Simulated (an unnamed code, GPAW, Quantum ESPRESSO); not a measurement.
## Angle-resolved view of monolayer T-MnCl2

How far below the vacuum do the levels of monolayer T-MnCl2 lie, and where along the normal do they sit?

Calculated with the unnamed code, Quantum ESPRESSO 7.5 and GPAW 26.7.0; DFT, PBEsol, plane-wave PAW, default files, scalar-relativistic, in the first sound run; inputs show where later runs differ.

Most raw output is cut from this account.

The database entry behind the starting cell has ideal inner coordinates that were not refined, so it need not match the best structure at ambient conditions.

## (1) Starting point

It takes space group R-3m (No. 166, trigonal). The conventional cell has a = 3.686 Å, b = 3.686 Å, c = 17.470 Å, α = 90.00°, β = 90.00°, γ = 120.00°. Nearest to Mn lie 6 Cl at 2.58 Å. Cl has 3 Mn at 2.58 Å nearest. Farther neighbours and most contacts between anions are not listed.

Coordinates:

```cif
data_structure
_symmetry_space_group_name_H-M 'R-3m:H'
_symmetry_Int_Tables_number 166
_cell_length_a 3.6860
_cell_length_b 3.6860
_cell_length_c 17.4700
_cell_angle_alpha 90.000
_cell_angle_beta 90.000
_cell_angle_gamma 120.000
_cell_volume 205.56
loop_
_atom_site_label
_atom_site_type_symbol
_atom_site_symmetry_multiplicity
_atom_site_Wyckoff_symbol
_atom_site_fract_x
_atom_site_fract_y
_atom_site_fract_z
_atom_site_occupancy
Mn1 Mn 3 a 0.00000 0.00000 0.00000 1
Cl1 Cl 6 c 0.66667 0.33333 0.08333 1
```

## (2) The crystal that the slab is cut from

The crystal itself, as given and without relaxation, is the reference for what the surface changes.

input.yaml

```yaml
crystal:
  lattice:
    - [1.843, 1.0640565461, 5.8233333333]
    - [-1.843, 1.0640565461, 5.8233333333]
    - [0.0, -2.1281130922, 5.8233333333]
  atoms:
    - { symbol: Mn, position: [0.0, 0.0, 0.0], spin: 4.0 }
    - { symbol: Cl, position: [0.75, 0.75, 0.75] }
    - { symbol: Cl, position: [0.25, 0.25, 0.25] }
magnetization:
  spin_polarized: true
kpoints:
  mp_grid: { grid: [8, 8, 8] }
scf:
  occupations: { method: fermi_dirac, width: 0.02 }
  n_extra_bands: 4
hamiltonian:
  xc: pbesol
  pseudopotentials: { kind: paw }
output:
  forces: true
  stress: true
```

Command:

```
dft run input.yaml --threads 4 --pin off --max-ram 12288MiB --backend cpu --events-out ev --progress --plain --runs-dir out
```

Run time: 3.7 s. Hardware: 4 threads of Arm Neoverse V1, shared host; peak memory 0.45 GiB.

Numbers from this step:

- free energy: -5993.2528 eV
- Fermi energy: 5.534 eV
- gap by band count: 1.618 eV
- magnetization: 5 μB
- absolute magnetization: 5.000 μB
- site moments: 4.401, 0.1117, 0.1117 μB
- symmetry operations: 12
- pressure: -3.335 GPa

This run is spin-polarised, with a net moment of 5.00 μB a cell.

## (3) Relaxing the atoms

System of this step: MnCl2. The cell holds 3 atoms: 2 Cl and 1 Mn. Cell: a = 3.686 Å, b = 3.686 Å, c = 17.912 Å, α = 90.0°, β = 90.0°, γ = 120.0°. It derives from MnCl2. How the cell was made: sheets cut from a layered crystal; 1 sheet. Regions: L1, 1 atom (1 Cl); L2, 1 atom (1 Mn); L3, 1 atom (1 Cl). Vacuum lies along c.

The cut or typed positions aren't at rest, and spectra shift with geometry, so the relaxation comes first. A dispersion term is on.

input.yaml

```yaml
crystal:
  lattice:
    - [3.686, 0.0, 0.0]
    - [-1.843, 3.192169638, 0.0]
    - [0.0, 0.0, 17.9116666667]
  atoms:
    - { symbol: Cl, position: [0.333333333, 0.666666667, 0.581278496] }
    - { symbol: Mn, position: [0.666666667, 0.333333333, 0.5], spin: 4.0 }
    - { symbol: Cl, position: [0.0, 0.0, 0.418721504] }
magnetization:
  spin_polarized: true
kpoints:
  mp_grid: { grid: [6, 6, 1] }
scf:
  occupations: { method: fermi_dirac, width: 0.02 }
  n_extra_bands: 8
hamiltonian:
  xc: pbesol
  pseudopotentials: { kind: paw }
  dispersion: d3bj
output:
  forces: true
  write_potential: true
  volumetric_format: []
relax:
  f_tol: 0.03
  max_steps: 45
  cell: { fix: [c, alpha, beta] }
```

Elapsed: 6.8 s, on 4 threads; peak memory 0.51 GiB; 25 s of CPU time.

Step by step:

```csv
step,energy less that of the first step (eV),largest force component (eV/Å),pressure (GPa),volume (Å³)
1,0.0000,0.6434,-1.43,210.75
2,-0.0793,0.1523,-0.06,207.29
3,-0.0902,0.0131,-0.14,203.85
4,-0.0931,0.0051,-0.01,200.09
5*,-0.0927,0.0051,-0.01,200.09
```

Relaxation steps marked * repeat the geometry before them on a plane-wave basis chosen anew for their cell, so energy and pressure can jump there.

Forces are held to the 12 operations that the run works with; a distortion that breaks them can't arise in this run.

```csv
cell as run,before,after,change
a (Å),3.686,3.592,-2.6 %
b (Å),3.686,3.592,-2.6 %
```

The atoms that moved most (Å, along periodic axes as changes of fractional coordinates times the final cell, across vacuum about the mean position):

```csv
atom,dx,dy,dz,length
Cl1,0.000,0.000,-0.062,0.062
Cl3,0.000,0.000,0.062,0.062
```

Final coordinates:

```xyz
3
Lattice="3.5916 0.0000 0.0000 -1.7958 3.1104 0.0000 0.0000 0.0000 17.9117" Properties=species:S:1:pos:R:3
Cl    0.0000    2.0736   10.3501
Mn    1.7958    1.0368    8.9558
Cl    0.0000    0.0000    7.5615
```

Numbers from this step:

```yaml
free_energy: -5993.7492 eV
fermi_energy: -1.572 eV
site_moments: 0.1271, 4.317, 0.1271 μB
pressure: -0.006485 GPa
gap_on_the_k_mesh: 1.427 eV
ionisation_potential_upper_face: 6.066 eV
upper_vacuum_level_less_the_lowest_empty_level_kohn_sham_affinity: 4.639 eV
ionisation_potential_lower_face: 6.066 eV
```

The relaxation ends with a largest force component of 0.0051 eV/Å.

## (4) Layer-resolved bands, DOS and potential

The main run: bands along the zone's path, the projected DOS and the planar potential.

input.yaml

```yaml
crystal:
  lattice:
    - [3.5915699379, 0.0, 0.0]
    - [-1.7957849689, 3.1103908057, 0.0]
    - [0.0, 0.0, 17.9116666667]
  atoms:
    - { symbol: Cl, position: [0.3333333333, 0.6666666667, 0.577842779] }
    - { symbol: Mn, position: [0.6666666667, 0.3333333333, 0.5], spin: 4.0 }
    - { symbol: Cl, position: [0.0, 0.0, 0.422157221] }
magnetization:
  spin_polarized: true
kpoints:
  mp_grid: { grid: [12, 12, 1] }
scf:
  occupations: { method: fermi_dirac, width: 0.02 }
  n_extra_bands: 8
hamiltonian:
  xc: pbesol
  pseudopotentials: { kind: paw }
output:
  forces: true
  write_potential: true
  volumetric_format: []
  efg: { contact_densities: true }
  dos:
    projected: true
    de: 0.05
    e_range: [-30, 12]
    method: { smearing: { sigma: 0.12, scheme: gaussian } }
  eigenstates:
    kpoints:
      - [0.33333333, 0.33333333, 0.0]
      - [0.31666667, 0.31666667, 0.0]
      - [0.3, 0.3, 0.0]
      - [0.28333333, 0.28333333, 0.0]
      - [0.26666667, 0.26666667, 0.0]
      - [0.25, 0.25, 0.0]
      # [... 40 more points ...]
      - [0.36666667, 0.26666667, 0.0]
      - [0.35, 0.3, 0.0]
    e_range: [-8.0, 6.0]
    unfold:
      supercell_matrix: [[1, 0, 0], [0, 1, 0], [0, 0, 1]]
      layers:
        axis: 3
        edges: [0.198839, 0.441618, 0.466502, 0.533498, 0.558382, 0.801161]
```

It took 9.4 s on 4 threads; peak memory 0.62 GiB; 35 s of CPU time.

Numbers from this step:

- free energy: -5993.3303 eV
- Fermi energy: -1.571 eV
- magnetization: 5.000 μB
- zero of energy: valence-band maximum
- share of occupied states in no projected shell: 0.0073 of the occupied states in the window
- ionisation potential, upper face: 6.067 eV
- ionisation potential, lower face: 6.067 eV

A(k,E), total, spin up over k along the path and E. Zero: valence-band maximum.

Ten even steps from '_' (0.0 eV⁻¹) to '@' (5.5 eV⁻¹), each cell a mean:
```
::::::::::::::..__..::......::::__..::::....::::..__..::::::
______________..::____::::::____..::....::::::::::::..______
__________________::..______..::..__________________________
____________________..::::::..______________________________
____________________________________________________________
____________________________________________________________
____________________________________________________________
____________________________________________________________
____________________________________________________________
__________________..::--==--::..............::::::....______
++==========++======--::..::--============--------========++
____________________________________________________________
++++++++++++++++++==--::::::--====++++======------======++++
------------------==++##@@%%++====--------============------
__________::::::--++##**==**##++==----::..__________________
__..::::::..::------..______..::::::::--==++++++==--::....__
####++++++====--::..............::----::----======******####
..::------------==================--------::::::::::----::..
##++----========--::....__....::--======--::::::::::::--++##
....::::..________....::::::....______..::::::....::::::::..
____________________________________________......__________
____________________________________________________________
```
Columns: k along the path (Å⁻¹) from 0 to 2.76; rows upwards: E (eV) from -6.99 to 5.67.

A(k,E), total, spin dn over k along the path and E. Zero: valence-band maximum.

Ten even steps from '_' (0.0 eV⁻¹) to '@' (4.8 eV⁻¹), each cell a mean:
```
________________::....------::__::::________________________
__________________::::..____::::____________________________
______________________::::::..______________________________
____________________________________________..........______
++++++++++++++======++++++++++======++++++++++++++++++++++++
++++++============--::......::--==++++++++++++++++++++++++++
====++++++++******####%%%%%%####**==--..............----====
________________________....____....::::::::::::::::..______
____________________________________________________________
____________________________________________________________
____________________________________________________________
____________________________________________________________
____________________________________________________________
____________..::--==++******++====::..______________________
::::::----==++====++==------==++====++++++++--::::::::::::::
++++******++++++++==++++++++++====++++++++**%%@@@@@@##****++
::::--------------::__________..----::::..________..::--::::
##**==--======--::....______....::--====--::::::::::::--++##
::::--::::..______..::::::::::....____::----::::::::----::::
____________________________________________........________
____________________________________________________________
____________________________________________________________
```
Columns: k along the path (Å⁻¹) from 0 to 2.76; rows upwards: E (eV) from -6.99 to 5.67.

A(k,E), top over k along the path and E. Zero: valence-band maximum.

Ten even steps from '0' (0.01 eV⁻¹) to '9' (2.45 eV⁻¹), each cell a mean:
```
111111112233333222111111100111
000000001222222211001111110000
000000000111211100000000000000
000000000001111000000000000000
000000000111111100000000000000
000000000000000000000000000000
000000000000000000000000000000
000000000000000000000000000000
000000000000000000000000000000
000000000011111000000000000000
111111111111011111111111111111
000000000000000000000000000000
000001111111111111100000000000
000000123457876432110000000000
111224555676567655554322111111
445554455443333445556899986544
665554443110000134322222245566
555445433322222233443322233455
554443322111111122333333333455
011110000001110000011222222110
000000000000000000000000000000
000000000000000000000000000000
```
Columns: k along the path (Å⁻¹) from 0 to 2.76; rows upwards: E (eV) from -6.99 to 5.67.

A(k,E), middle over k along the path and E. Zero: valence-band maximum.

Ten even steps from '0' (0.02 eV⁻¹) to '9' (2.91 eV⁻¹), each cell a mean:
```
111111100000000000110011001111
000000001000000001001111110000
000000000011110100000000000000
000000000001111000000112211100
777666665566666555677766666777
877666665422112356788888888888
556777778999999986421111123555
000000000111111111233333321000
000000000000000000000000000000
000000000123332111111122211000
555555555432123444444433345555
000110110000000001100000000000
887777765443233456666665666778
455554445668987655455677766544
111111212344334322222211111111
222221233222222222223334433222
444333222111111122222233334444
222233334444444443332222222222
322222332222222223322111111223
000000000011111000001111111100
000000000000000000000000000000
000000000000000000000000000000
```
Columns: k along the path (Å⁻¹) from 0 to 2.76; rows upwards: E (eV) from -6.99 to 5.67.

Peaks of A(k,E) at the labelled points: for each region the eleven nearest the zero at most, each over 6 % of that point's highest, and the highest may be left out; weight and spread sum the levels within three half widths or 0.3 eV, so near peaks share levels. Peaks of the spectral function, the first 40 of 99 rows:

```csv
point,weight on,E (eV),A (1/eV),weight near the peak,rms spread of levels (eV)
K,total,-5.17,4.62,3,0.107
K,total,-4.97,7.627,4,0.173
K,total,-4.69,5.216,5,0.226
K,total,-4.47,7.425,3,0.115
K,total,-3.83,9.761,4,0.103
K,total,-3.05,6.747,2,0
K,total,-1.99,3.813,1,0
K,total,-1.65,6.711,2,0
K,total,-0.35,6.439,2,0
K,total,2.33,7.215,3,0.088
K,total,3.13,6.511,2,0
K,top,-5.17,1.393,0.857,0.109
K,top,-4.97,2.128,1.185,0.18
K,top,-4.69,1.641,1.495,0.223
K,top,-4.47,2.302,0.951,0.116
K,top,-3.85,2.699,1.212,0.114
K,top,-3.63,1.768,1.212,0.114
K,top,-3.05,1.981,0.591,0
K,top,-1.65,0.359,0.102,0
K,top,-0.35,0.862,0.268,0
K,top,2.33,0.272,0.113,0.089
K,top,3.13,0.41,0.126,0
K,middle,-4.97,1.73,0.74,0.143
K,middle,-4.71,0.803,0.939,0.233
K,middle,-4.47,1.267,0.454,0.107
K,middle,-3.83,2.736,0.879,0.047
K,middle,-3.05,1.407,0.406,0
K,middle,-1.99,2.971,0.797,0
K,middle,-1.65,5.423,1.635,0
K,middle,-0.35,3.9,1.211,0
K,middle,2.33,6.004,2.441,0.086
K,middle,3.13,4.912,1.508,0
K,middle,5.63,1.089,0.338,0
Γ,total,-4.27,6.607,2,0
Γ,total,-3.13,6.927,2,0
Γ,total,-2.67,5.296,2,0.082
Γ,total,-2.53,5.986,4,0.18
Γ,total,-2.21,14.06,6,0.076
Γ,total,-1.75,4.384,1,0
Γ,total,-0.01,6.429,2,0
```

The DOS has structure finer than the step of the table below, so its rows give means over 1 eV, whole bins alone (the curve runs from -17.7 to 7.44 eV). Peaks (eV: height): total -15.0: 7.55, -4.2: 5.93, -3.3: 6.82, -1.7: 5.56; Cl 3p -5.0: 3.77, -4.6: 3.36, -4.2: 3.89, -3.3: 5.90; Mn 3d -1.7: 4.50, -0.2: 2.56, 2.4: 4.68, 3.0: 3.82; Mn 4s -15.5: 0.244, -5.2: 0.296, 5.0: 0.688, 6.3: 0.697; Mn 4p* 6.4: 3.29.

* holds the states left over by the projection beside any projected weight of its own. DOS against E, zero at the valence-band maximum; means over each step; values in states/eV/cell:

```csv
E (eV),total,Cl 3p,Mn 3d,Mn 4s,Mn 4p*,Cl 3s
-17,0,0,0,0,0,0
-16,0.384,0.00328,3.9e-4,0.0723,1.9e-4,0.308
-15,3.61,0.0187,0.0620,0.105,0.00284,3.42
-14,0.00150,0,4.1e-5,5.1e-6,0,0.00145
-13,0,0,0,0,0,0
-12,0,0,0,0,0,0
-11,0,0,0,0,0,0
-10,0,0,0,0,0,0
-9,0,0,0,0,0,0
-8,0,0,0,0,0,0
-7,0,0,0,0,0,0
-6,0.330,0.236,0.0364,0.0512,0.00221,0.00430
-5,3.04,2.42,0.299,0.217,0.0392,0.0601
-4,3.67,2.71,0.861,0.0258,0.0470,0.0182
-3,4.37,3.83,0.469,0.0112,0.0444,0.0150
-2,3.34,0.955,2.35,0.0181,0.0168,0.00569
-1,0.421,0.120,0.295,7.9e-4,0.00289,0.00209
0,1.84,0.786,1.02,2.7e-4,0.0132,0.0174
1,0.110,0.00402,0.0977,0.00115,0.00734,2.5e-4
2,2.46,0.0850,2.29,0.00944,0.0760,0.00181
3,2.41,0.292,2.03,0.00349,0.0544,0.0234
4,0.133,0.0207,0.0183,0.0668,0.0113,0.0163
5,0.932,0.158,0.00205,0.490,0.236,0.0454
6,2.44,0.137,0.0112,0.445,1.82,0.0312
```

Simulated valence spectra by photon energy, shown to 13 eV, since a deeper line would dwarf them at some energies; the 100 % can be that line's tail at the edge; this run's widths, added to any smearing of the DOS itself: Gaussian 0.6 eV, Lorentzian 0.05 eV. The intensity by binding energy, zero at the valence-band maximum; values in % of the maximum within 13 eV:

```csv
binding energy (eV),21.2 eV,100 eV,150 eV,1486.7 eV,5414.7 eV
-1.0,0.297,0.436,0.452,0.392,0.362
-0.5,2.22,3.47,3.58,2.92,2.45
0.0,24.3,39.6,40.8,32.6,27.3
0.5,25.1,42.8,44.0,34.5,29.2
1.0,5.18,11.6,11.7,7.76,5.61
1.5,23.8,71.1,71.1,40.2,23.7
2.0,34.8,87.7,88.3,54.5,36.1
2.5,54.8,38.6,43.0,57.2,54.5
3.0,90.4,48.5,56.3,90.1,90.1
3.5,87.2,49.8,57.2,88.2,88.4
4.0,71.4,56.0,61.5,77.3,75.7
4.5,70.0,45.9,51.7,76.2,86.7
5.0,60.2,32.7,38.0,67.9,93.2
5.5,25.8,14.3,16.6,31.2,49.2
6.0,5.81,3.38,3.90,7.04,11.1
6.5,0.670,0.429,0.487,0.811,1.20
7.0,0.281,0.198,0.222,0.357,0.528
7.5,0.189,0.139,0.156,0.256,0.407
8.0,0.139,0.107,0.119,0.206,0.358
8.5,0.107,0.0864,0.0962,0.178,0.343
9.0,0.0856,0.0726,0.0809,0.164,0.349
9.5,0.0703,0.0631,0.0704,0.160,0.375
10.0,0.0589,0.0566,0.0634,0.164,0.420
10.5,0.0501,0.0526,0.0592,0.177,0.490
11.0,0.0432,0.0509,0.0576,0.201,0.595
11.5,-,0.0518,0.0591,0.242,0.755
12.0,-,0.0562,0.0647,0.310,1.01
12.5,-,0.0666,0.0775,0.430,1.44
```

Maxima picked by a test of local sharpness, so broad peaks and shoulders can be missing; peaks within 0.45 eV of a curve's cut are left out. Valence peaks, by row:

```csv
photon energy (eV),binding energy (eV),height (% of the maximum within 13 eV),main shell,its share (%)
21.2,4.189,72.71,Cl 3p,90.95
21.2,3.239,100,Cl 3p,96.12
21.2,0.2391,34.25,Cl 3p,72.98
100,14.99,36.49,Cl 3s,91.84
100,4.139,58.15,Mn 3d,59.06
100,3.239,54.35,Cl 3p,63.09
100,1.789,100,Mn 3d,94.59
100,0.2391,56.97,Mn 3d,83.98
150,14.99,43.85,Cl 3s,93.12
150,4.139,63.79,Mn 3d,53.05
150,3.239,62.97,Cl 3p,68.53
150,1.789,100,Mn 3d,93.19
150,0.2391,58.62,Mn 3d,80.41
1487,14.99,339.2,Cl 3s,98.96
1487,4.189,79.34,Cl 3p,77.4
1487,3.239,100,Cl 3p,89.27
1487,1.839,56.73,Mn 3d,72.98
1487,0.2391,46.43,Cl 3p,50
5415,14.99,1202,Cl 3s,99.19
5415,4.839,96.67,Cl 3p,61.81
5415,3.239,100,Cl 3p,89.61
5415,0.2391,39.1,Cl 3p,59.6
```

(Continued in part 2 of 3.)

[Logs are printed without paths, hosts, clocks, repeated set-up lines and the standing remarks that a program may print on its own settings, such as how far it seeks lower states.]

[Hosts, paths, dates, database ids (printed as entryN), source tags and the programs' standing remarks are cut or masked in the printed files.]

[Maps of the electrostatic potential energy from the unnamed code leave out the sawtooth potential of an applied field or a dipole correction, so their vacuum need not be flat; work functions include it.]
